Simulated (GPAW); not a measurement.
## ZnCdS2 (P3m1): G0W0 on several meshes in GPAW

How does the mesh move the gap of ZnCdS2 (P3m1)?

Main program and level: GPAW 26.7.0; LDA and many-body steps on it, plane waves.

Report form: the programs' logs are mostly left out.

## Step 1: The starting structure

The structure is trigonal, space group P3m1 (No. 156). The conventional cell has a = 4.011 Å, b = 4.011 Å, c = 6.631 Å, α = 90.00°, β = 90.00°, γ = 120.00°. Nearest to Zn lie 4 S at 2.35 to 2.42 Å. Cd has 4 S at 2.52 to 2.56 Å nearest. Nearest to S lie 3 Zn at 2.42 Å and 1 Cd at 2.56 Å. S has 1 Zn at 2.35 Å and 3 Cd at 2.52 Å nearest. Farther neighbours and most contacts between anions are not listed.

Structure file:

```xyz
4
Lattice="4.0108 0.0000 0.0000 -2.0054 3.4735 0.0000 0.0000 0.0000 6.6306" Properties=species:S:1:pos:R:3 pbc="T T T"
Zn    0.0000    0.0000    6.6290
Cd    0.0000    2.3156    3.3526
S     0.0000    2.3156    5.9146
S     0.0000    0.0000    2.3512
```

The cell and positions are those that the Materials Project relaxed with its own functionals (PBE, PBE+U or r2SCAN), kept fixed.

## Step 2: Empty states on the mesh, 3×3×2 mesh, 219 bands

This step: GPAW 26.7.0; DFT, LDA, plane waves, PAW.

The sums over transitions need many empty states on a uniform mesh; this step solves for them.

Contents of run.py:

```python
import json
import numpy as np
from gpaw.mpi import world
from gpaw import GPAW

calc = GPAW('gs.gpw').fixed_density(kpts={'size': (3, 3, 2), 'gamma': True},
    nbands=255,
    convergence={'bands': 219},
    txt='nscf.txt')
calc.write('full.gpw', mode='all')
res = {}
kpts = calc.get_ibz_k_points()
res['kpts'] = kpts
res['eigenvalues'] = [calc.get_eigenvalues(kpt=k) for k in range(len(kpts))]
res['n_electrons'] = calc.get_number_of_electrons()

if world.rank == 0:
    with open('result.json', 'w') as f:
        json.dump(res, f, default=lambda x: x.tolist())
```

Run with:

```console
$ mpirun -n 4 gpaw python run.py
```

Elapsed: 53 s, on 4 MPI ranks of Arm Neoverse V1, shared host; peak memory 0.88 GiB.

Numbers from this step:

| Property | Result |
| --- | --- |
| gap | 1.034 eV |
| k of the valence top | 0, 0, 0 |
| k of the conduction bottom | 0, 0, 0 |
| least direct gap | 1.034 eV |
| k points computed | 6 |
| lowest point of the top converged band, above the valence top | 88.5946 eV |

On this mesh the gap is 1.034 eV.

## Step 3: 3×3×2

G0W0 replaces the xc potential by the self-energy, built once from these orbitals. Only a window of levels is corrected, while the sums run over the empty bands that the input names.

This step: G0W0 on LDA, plane waves, PAW.

Contents of run.py:

```python
import json
import numpy as np
from gpaw.mpi import world
from gpaw.response.g0w0 import G0W0

gw = G0W0('full.gpw',
    filename='gw',
    kpts=[0],
    bands=(16, 20),
    ecut=60,
    nbands=97,
    integrate_gamma='WS',
    ppa=True)
gw.calculate()
res = {mode: {k: v for k, v in r.items() if k != 'sigma_eskwn'}
       for mode, r in gw.all_results.items()}

if world.rank == 0:
    with open('result.json', 'w') as f:
        json.dump(res, f, default=lambda x: x.tolist())
```

Run with:

```console
$ mpirun -n 4 gpaw python run.py
```

Run time: 16 s. Hardware: 4 MPI ranks; peak memory 1.5 GiB; 65 s of CPU time.

This step gave:

| Quantity | Value |
| --- | --- |
| G0W0 gap on the points computed | 2.146 eV |
| least direct G0W0 gap on the computed points | 2.146 eV |
| Z at the valence top | 0.7780 |
| Z at the conduction bottom | 0.8041 |
| starting gap on the mesh | 1.034 eV |
| k of the valence top | 0, 0, 0 |
| k of the conduction bottom | 0, 0, 0 |

The gap on the mesh goes from 1.03 eV to 2.15 eV, a correction of +1.11 eV.

## Step 4: Empty states on the mesh, 3×3×1 mesh, 107 bands

This step: DFT, LDA, plane waves, PAW.

Contents of run.py:

```python
import json
import numpy as np
from gpaw.mpi import world
from gpaw import GPAW

calc = GPAW('gs.gpw').fixed_density(kpts={'size': (3, 3, 1), 'gamma': True},
    nbands=124,
    convergence={'bands': 107},
    txt='nscf.txt')
calc.write('full.gpw', mode='all')
res = {}
kpts = calc.get_ibz_k_points()
res['kpts'] = kpts
res['eigenvalues'] = [calc.get_eigenvalues(kpt=k) for k in range(len(kpts))]
res['n_electrons'] = calc.get_number_of_electrons()

if world.rank == 0:
    with open('result.json', 'w') as f:
        json.dump(res, f, default=lambda x: x.tolist())
```

Run with:

```console
$ mpirun -n 4 gpaw python run.py
```

The job ended after 15 s (4 MPI ranks; peak memory 0.72 GiB).

This step gave:

* gap: 1.034 eV
* k of the valence top: 0, 0, 0
* k of the conduction bottom: 0, 0, 0
* least direct gap: 1.034 eV
* k points computed: 3
* lowest point of the top converged band, above the valence top: 49.76 eV

On this mesh the gap is 1.034 eV.

## Step 5: 3×3×1

This step: G0W0 on LDA, plane waves, PAW.

Contents of run.py:

```python
import json
import numpy as np
from gpaw.mpi import world
from gpaw.response.g0w0 import G0W0

gw = G0W0('full.gpw',
    filename='gw',
    kpts=[0],
    bands=(16, 20),
    ecut=60,
    nbands=97,
    integrate_gamma='WS',
    ppa=True)
gw.calculate()
res = {mode: {k: v for k, v in r.items() if k != 'sigma_eskwn'}
       for mode, r in gw.all_results.items()}

if world.rank == 0:
    with open('result.json', 'w') as f:
        json.dump(res, f, default=lambda x: x.tolist())
```

Run with:

```console
$ mpirun -n 4 gpaw python run.py
```

It took 8.7 s on 4 MPI ranks; peak memory 1.4 GiB.

Numbers from this step:

| Property | Result |
| --- | --- |
| G0W0 gap on the points computed | 2.014 eV |
| least direct G0W0 gap on the computed points | 2.014 eV |
| Z at the valence top | 0.7717 |
| Z at the conduction bottom | 0.7966 |
| starting gap on the mesh | 1.034 eV |
| k of the valence top | 0, 0, 0 |
| k of the conduction bottom | 0, 0, 0 |

Against G0W0 in GPAW (3×3×2 mesh, 97 bands, screening to 60 eV, Godby-Needs plasmon pole), the gap moves by −0.132 eV.

## Step 6: The runs together

Times are wall times on 4 MPI ranks of Arm Neoverse V1, shared host, good to a factor of about two.

| run | mesh | bands | screening cutoff (eV) | DFT gap (eV) | gap on the mesh (eV) | direct (eV) | time |
| --- | --- | --- | --- | --- | --- | --- | --- |
| 3×3×2 | 3×3×2 | 97 | 60 | 1.034 | 2.146 | 2.146 | 16 s |
| 3×3×1 | 3×3×1 | 97 | 60 | 1.034 | 2.014 | 2.014 | 8.7 s |

## Step 7: Summary of results

```yaml
3x3x2: 2.146 eV
3x3x1: 2.014 eV
known_limits: not at the basis limit; no spin-orbit coupling; coarse k mesh
```

What this shows: 3×3×1: −0.132 eV against 3×3×2. Bands and cutoff are finite, so the gap is not at the basis limit. The miss can reach some tenths of an eV and take either sign; the mesh is an error of its own. These stock PAW sets were not made for GW. In the G0W0 runs levels were corrected at 1 k point alone, so a gap called «on the mesh» is the least over those, and an edge elsewhere would be missed. The 3×3×2 mesh is coarse for this cell, which bears on the long-range parts of exchange and screening. Mesh or cutoff lie under what a gap needs, so these runs test behaviour and cost; their gaps are not to be quoted. The many-body steps are scalar-relativistic: spin-orbit coupling is not in them.

[Paths, hosts, dates, memory and timing lines, banners, echoed tables and standing remarks are left out of the program output.]

[Logs are printed without paths, hosts, clocks, repeated set-up lines and the standing remarks that a program may print on its own settings, such as how far it seeks lower states.]

[Runs of the session that timed out or met a known fault of the program may be left out.]

[Hosts, paths, dates, database ids (printed as entryN), source tags and the programs' standing remarks are cut or masked in the printed files.]
